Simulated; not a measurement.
## Preparing VInO4 (Cmcm) as a host crystal

Aim: the runs on the perfect crystal VInO4 (Cmcm) that a defect calculation needs first.

Method: plane-wave PAW DFT, PBEsol; single point of the host's primitive cell on a dense mesh, in the first sound run; inputs show where later runs differ.

### Step 1. The starting structure

It takes space group Cmcm (No. 63, orthorhombic). Conventional cell: a = 5.736 Å, b = 8.547 Å, c = 6.642 Å, α = 90.00°, β = 90.00°, γ = 90.00°. V has 4 O at 1.66 to 1.77 Å nearest. Nearest to In lie 6 O at 2.14 to 2.18 Å. Nearest to O lie 1 V at 1.66 Å and 1 In at 2.14 Å. Nearest to O lie 1 V at 1.77 Å and 2 In at 2.18 Å. Farther neighbours and most contacts between anions are not listed.

### Step 2. Primitive cell on a dense mesh

A dense mesh gives the host's converged energy, against which the supercell's sampling is tested.

dense/input.yaml

```yaml
crystal:
  lattice:
    - [2.8681240272, -4.273636403, 0.0]
    - [2.8681240272, 4.273636403, 0.0]
    - [0.0, 0.0, 6.6422474963]
  atoms:
    - { symbol: V, position: [0.6408744234, 0.3591255766, 0.25] }
    - { symbol: V, position: [0.3591255766, 0.6408744234, 0.75] }
    - { symbol: In, position: [0.0, 0.0, 0.5] }
    - { symbol: In, position: [0.0, 0.0, 0.0] }
    - { symbol: O, position: [0.2472764823, 0.7527235177, 0.5458145684] }
    - { symbol: O, position: [0.7527235177, 0.2472764823, 0.0458145684] }
    - { symbol: O, position: [0.7527235177, 0.2472764823, 0.4541854316] }
    - { symbol: O, position: [0.2472764823, 0.7527235177, 0.9541854316] }
    - { symbol: O, position: [0.7315664892, 0.7822399384, 0.75] }
    - { symbol: O, position: [0.2684335108, 0.2177600616, 0.25] }
    - { symbol: O, position: [0.7822399384, 0.7315664892, 0.25] }
    - { symbol: O, position: [0.2177600616, 0.2684335108, 0.75] }
basis:
  ecutwfc: 420
  xc_grid: 2
hamiltonian:
  xc: pbesol
kpoints:
  mp_grid: { grid: [6, 6, 4] }
scf:
  occupations: { method: fermi_dirac, width: 0.01 }
  max_iter: 80
```

Started as:

```
$ dft run input.yaml --threads 4 --pin off --max-ram 7536MiB --backend cpu --events-out ev --progress --plain --runs-dir out
```

Numbers of over 12 decimals in the logs are rounded to 6 here.

The log of the run:

```text
Engine: dft, x86_64-unknown-linux-gnu
Pseudopotentials: kind: paw
Pseudopotential: V, paw, valence charge 13, recommended cutoff 420 eV (normal), V.paw
Pseudopotential: In, paw, valence charge 13, recommended cutoff 420 eV (normal), In.paw
Pseudopotential: O, paw, valence charge 6, recommended cutoff 420 eV (normal), O.paw
Functional definition: PBEsol
  exchange = pbesol_x
  correlation = pbesol_c
Crystal: 12 atoms, lattice volume = 162.832 Å³
Basis set: ecut = 420 eV, 3177 PW (Γ), exchange–correlation on 72×72×90 points (8 copies of the dense FFT grid, shifted against one another)
Bands: 62, of which v1, the nominal top of the filled ones, is band 50 counted from 1 (49 counted from 0)
Symmetry: 8 space group operations
Space group: Cmcm (ITA 63), of the structure as read, at distance tolerance 5.5e-5 Å
k-points: 39 of 144
Non-local potential: V, projectors of the file, l = 0: 3, l = 1: 2, l = 2: 3, l = 3: 1
Non-local potential: In, projectors of the file, l = 0: 2, l = 1: 2, l = 2: 2, l = 3: 2
Non-local potential: O, projectors of the file, l = 0: 2, l = 1: 2, l = 2: 1
PAW form: soft (Blöchl's): semilocal exchange-correlation on the pseudo side does not see the compensation charge
PAW frozen core: V, regenerated for the run's functional, and the local potential with it (the file was generated under x = pbe(κ = 0.804, μ = 0.219515), c = pbe(β = 0.066725))
PAW frozen core: In, regenerated for the run's functional, and the local potential with it (the file was generated under x = pbe(κ = 0.804, μ = 0.219515), c = pbe(β = 0.066725))
PAW frozen core: O, regenerated for the run's functional, and the local potential with it (the file was generated under x = pbe(κ = 0.804, μ = 0.219515), c = pbe(β = 0.066725))
PAW one-centre angular grid: V, 590 points (default); XC on 64 Gauss nodes
PAW one-centre angular grid: In, 590 points (default); XC on 64 Gauss nodes
PAW one-centre angular grid: O, 110 points (default); XC on 64 Gauss nodes
Initial density: superposition of atomic densities (neutral atoms: chi_scale 0, normalization atom), corrected by the library's trained network
Initial wavefunctions: pseudopotential atomic-orbital guess
Functional: x = pbesol(κ = 0.804, μ = 0.123457), c = pbesol(β = 0.046)
SCF iter   1: F=—  HF=-21312.857969 eV  |F-HF|=—  |Δ(HF+E_count)|=         —  Δρ=1.56e-2  dr2=3.32e-1  ethr=1.77e-3  ⟨swp⟩=6.0  Hψ=8552  notcnv=0  defer=15
preconditioner: auto → Resta (q_TF=auto, 2.515 Å⁻¹)  ε∞=5.9  [insulator: Δε(μ)=3.007 eV  Ē_g=12.062 eV  σ=0.010 eV  W_gap=1.00  n_scr=44 (ndim 8)  ℏωp=26.7 eV  f_vac=0.121  D(μ)=0.00/eV (n_scr^D=0)  ε∞_Penn≈5.9]
SCF iter   2: F=—  HF=-21312.815345 eV  |F-HF|=—  |Δ(HF+E_count)|=   4.26e-2  Δρ=1.13e-2  dr2=2.26e-1  ethr=3.32e-4  ⟨swp⟩=2.0  Hψ=3862  notcnv=0  defer=272
SCF iter   3: F=—  HF=-21312.787900 eV  |F-HF|=—  |Δ(HF+E_count)|=   2.74e-2  Δρ=3.11e-3  dr2=1.61e-2  ethr=2.26e-4  ⟨swp⟩=2.0  Hψ=3276  notcnv=0  defer=194
automatic band count: iteration 3 solves 60 bands in place of 62: the levels show a gap, and the empty bands left out lie too high to hold charge; the band table lists the bands solved (type scf.n_extra_bands for more)
SCF iter   4: F=—  HF=-21312.785577 eV  |F-HF|=—  |Δ(HF+E_count)|=   2.32e-3  Δρ=9.38e-4  dr2=1.24e-3  ethr=1.61e-5  ⟨swp⟩=2.0  Hψ=3262  notcnv=0  defer=155
automatic band count: iteration 4 solves 59 bands in place of 60: the levels show a gap, and the empty bands left out lie too high to hold charge; the band table lists the bands solved (type scf.n_extra_bands for more)
SCF iter   5: F=—  HF=-21312.785684 eV  |F-HF|=—  |Δ(HF+E_count)|=   1.07e-4  Δρ=4.56e-4  dr2=3.13e-4  ethr=1.24e-6  ⟨swp⟩=2.1  Hψ=3480  notcnv=0  defer=155
SCF iter   6: F=—  HF=-21312.785706 eV  |F-HF|=—  |Δ(HF+E_count)|=   2.15e-5  Δρ=1.24e-4  dr2=2.33e-5  ethr=3.13e-7  ⟨swp⟩=2.0  Hψ=2955  notcnv=0  defer=155
SCF iter   7: F=—  HF=-21312.785893 eV  |F-HF|=—  |Δ(HF+E_count)|=   1.88e-4  Δρ=3.86e-5  dr2=2.49e-6  ethr=2.33e-8  ⟨swp⟩=2.1  Hψ=3102  notcnv=0  defer=155
SCF iter   8: F=—  HF=-21312.785897 eV  |F-HF|=—  |Δ(HF+E_count)|=   3.75e-6  Δρ=1.22e-5  dr2=3.35e-7  ethr=2.49e-9  ⟨swp⟩=2.0  Hψ=3707  notcnv=0  defer=155
SCF iter   9: F=-21312.785897 eV  HF=-21312.785897 eV  |F-HF|=1.30e-8  |Δ(HF+E_count)|=   1.98e-7  Δρ=2.66e-6  dr2=1.76e-8  ethr=1.63e-10  ⟨swp⟩=2.0  Hψ=4382  notcnv=0
SCF 1 converged in 9 iterations: F = -21312.785897 eV  dr2 = 1.76e-8
  greatest PAW one-centre occupation: 1.000 electrons in one spin orbital (limit 2), on the V atom at site 1 (counted from 0), in its partial waves of l = 0
SCF converged after 9 iterations
Free energy (F): -21312.785897 eV
Harris-Foulkes:  -21312.785897 eV  (|F-HF|=1.30e-8)
Internal energy: -21312.785897 eV  (E = F + TS)
E sigma→0 (E₀):  -21312.785897 eV
Fermi energy:    6.795490 eV
--- Per-component energies (eV) ---
  E_band       = -784.280884
  E_kinetic    = 2555.368521
  E_local      = -8781.936801  (includes V_loc(G=0)·N_el)
  E_nonlocal   = 1034.476904
  E_hartree    = 3485.419241
  E_xc         = -1259.919107
  E_vxc        = -1266.404518  (∫ρ·V_xc dr)
  E_paw        = -11567.036181  (= ΣΔE_a)
  E_vpaw       = -1296.649808  (= ΣTr[D̂ρ^β])
  E_aug_tail   = 0.019745  (compensation charges beyond the density's cutoff)
  E_ewald      = -6780.231686
  E_core_change = 1.053466  (= ΣΔE_core)
  E_smearing   = -0.000000  (= −TS)
  E_closure    = -0.000000  (closes the sum)
  Σ components = -21312.785897   (vs F -21312.785897, Δ=0.00e0)
```

Wall time 6.2 s (4 threads of Intel Xeon Platinum 8488C (Sapphire Rapids), shared host); peak memory 0.77 GiB; 19 s of CPU time.

Reading the cycles: dr2 is the Hartree energy of the density residual (eV), the measure of convergence; HF is the Harris–Foulkes estimate of the energy, which meets the free energy F at convergence.

### Step 3. Self-consistent run

This step: plane-wave PAW DFT, PBEsol; single point of the defect-free supercell, a test of its k-points.

System of this step: VInO4 (Cmcm). The cell holds 48 atoms: 8 V, 8 In and 32 O. Cell: a = 10.825 Å, b = 8.776 Å, c = 10.294 Å, α = 68.6°, β = 49.0°, γ = 62.3°.

pristine.sampling/input.yaml

```yaml
crystal:
  lattice:
    - [0.0, 8.547272806, 6.6422474963]
    - [5.7362480544, 0.0, 6.6422474963]
    - [5.7362480544, 8.547272806, 0.0]
  atoms:
    - { symbol: V, position: [0.3045627883, 0.9454372117, 0.0545627883] }
    - { symbol: V, position: [0.3045627883, 0.9454372117, 0.5545627883] }
    - { symbol: V, position: [0.8045627883, 0.4454372117, 0.0545627883] }
    - { symbol: V, position: [0.8045627883, 0.4454372117, 0.5545627883] }
    - { symbol: V, position: [0.1954372117, 0.5545627883, 0.4454372117] }
    - { symbol: V, position: [0.1954372117, 0.5545627883, 0.9454372117] }
    - { symbol: V, position: [0.6954372117, 0.0545627883, 0.4454372117] }
    - { symbol: V, position: [0.6954372117, 0.0545627883, 0.9454372117] }
    - { symbol: In, position: [0.25, 0.25, 0.25] }
    - { symbol: In, position: [0.25, 0.25, 0.75] }
    - { symbol: In, position: [0.75, 0.75, 0.25] }
    - { symbol: In, position: [0.75, 0.75, 0.75] }
    - { symbol: In, position: [0.0, 0.0, 0.0] }
    - { symbol: In, position: [0.0, 0.0, 0.5] }
    - { symbol: In, position: [0.5, 0.5, 0.0] }
    - { symbol: In, position: [0.5, 0.5, 0.5] }
    - { symbol: O, position: [0.1492690431, 0.3965455254, 0.1034544746] }
    - { symbol: O, position: [0.1492690431, 0.3965455254, 0.6034544746] }
    - { symbol: O, position: [0.6492690431, 0.8965455254, 0.1034544746] }
    - { symbol: O, position: [0.6492690431, 0.8965455254, 0.6034544746] }
    - { symbol: O, position: [0.1465455254, 0.8992690431, 0.1007309569] }
    - { symbol: O, position: [0.1465455254, 0.8992690431, 0.6007309569] }
    - { symbol: O, position: [0.6465455254, 0.3992690431, 0.1007309569] }
    - { symbol: O, position: [0.6465455254, 0.3992690431, 0.6007309569] }
    - { symbol: O, position: [0.3507309569, 0.1034544746, 0.3965455254] }
    - { symbol: O, position: [0.3507309569, 0.1034544746, 0.8965455254] }
    - { symbol: O, position: [0.8507309569, 0.6034544746, 0.3965455254] }
    - { symbol: O, position: [0.8507309569, 0.6034544746, 0.8965455254] }
    - { symbol: O, position: [0.3534544746, 0.6007309569, 0.3992690431] }
    - { symbol: O, position: [0.3534544746, 0.6007309569, 0.8992690431] }
    - { symbol: O, position: [0.8534544746, 0.1007309569, 0.3992690431] }
    - { symbol: O, position: [0.8534544746, 0.1007309569, 0.8992690431] }
    - { symbol: O, position: [0.0092167554, 0.7407832446, 0.0161199692] }
    - { symbol: O, position: [0.0092167554, 0.7407832446, 0.5161199692] }
    - { symbol: O, position: [0.5092167554, 0.2407832446, 0.0161199692] }
    - { symbol: O, position: [0.5092167554, 0.2407832446, 0.5161199692] }
    - { symbol: O, position: [0.4907832446, 0.7592167554, 0.4838800308] }
    - { symbol: O, position: [0.4907832446, 0.7592167554, 0.9838800308] }
    - { symbol: O, position: [0.9907832446, 0.2592167554, 0.4838800308] }
    - { symbol: O, position: [0.9907832446, 0.2592167554, 0.9838800308] }
    - { symbol: O, position: [0.2338800308, 0.0161199692, 0.2407832446] }
    - { symbol: O, position: [0.2338800308, 0.0161199692, 0.7407832446] }
    - { symbol: O, position: [0.7338800308, 0.5161199692, 0.2407832446] }
    - { symbol: O, position: [0.7338800308, 0.5161199692, 0.7407832446] }
    - { symbol: O, position: [0.2661199692, 0.4838800308, 0.2592167554] }
    - { symbol: O, position: [0.2661199692, 0.4838800308, 0.7592167554] }
    - { symbol: O, position: [0.7661199692, 0.9838800308, 0.2592167554] }
    - { symbol: O, position: [0.7661199692, 0.9838800308, 0.7592167554] }
basis:
  ecutwfc: 420
  xc_grid: 2
hamiltonian:
  xc: pbesol
kpoints:
  mp_grid: { grid: [1, 1, 1] }
scf:
  occupations: { method: fermi_dirac, width: 0.01 }
  max_iter: 80
```

The log of the run:

```text
[...]
Crystal: 48 atoms, lattice volume = 651.329 Å³
Basis set: ecut = 420 eV, 12709 PW (Γ), exchange–correlation on 150×120×144 points (8 copies of the dense FFT grid, shifted against one another)
Bands: 248, of which v1, the nominal top of the filled ones, is band 200 counted from 1 (199 counted from 0)
Symmetry: 32 space group operations
[...]
k-points: 1
[...]
SCF iter   1: F=—  HF=-85251.491965 eV  |F-HF|=—  |Δ(HF+E_count)|=         —  Δρ=1.56e-2  dr2=1.33e0  ethr=1.77e-3  ⟨swp⟩=6.0  Hψ=890  notcnv=0  defer=31
[...]
SCF iter   9: F=-85251.200303 eV  HF=-85251.200303 eV  |F-HF|=6.42e-8  |Δ(HF+E_count)|=   7.32e-7  Δρ=2.55e-6  dr2=7.09e-8  ethr=1.63e-10  ⟨swp⟩=2.0  Hψ=436  notcnv=0
SCF 1 converged in 9 iterations: F = -85251.200303 eV  dr2 = 7.09e-8
[...]
SCF converged after 9 iterations
Free energy (F): -85251.200303 eV
[...]
Internal energy: -85251.200303 eV  (E = F + TS)
E sigma→0 (E₀):  -85251.200303 eV
Fermi energy:    6.796552 eV
[...]
```

It took 3.1 s on 4 threads; peak memory 0.92 GiB.

Numbers from this step:

```
energy over dense mesh : -0.001182 eV/atom
```

(Continued in part 2 of 3.)

[Logs are printed without paths, hosts, clocks, repeated set-up lines and the standing remarks that a program may print on its own settings, such as how far it seeks lower states.]

[Hosts, paths, dates, database ids (printed as entryN), source tags and the programs' standing remarks are cut or masked in the printed files.]

[Runs of the host that timed out are not shown.]

[For some hosts the program warned that the k-mesh of the response run may be too coarse for force constants and the static dielectric constant; such warnings are not always shown.]
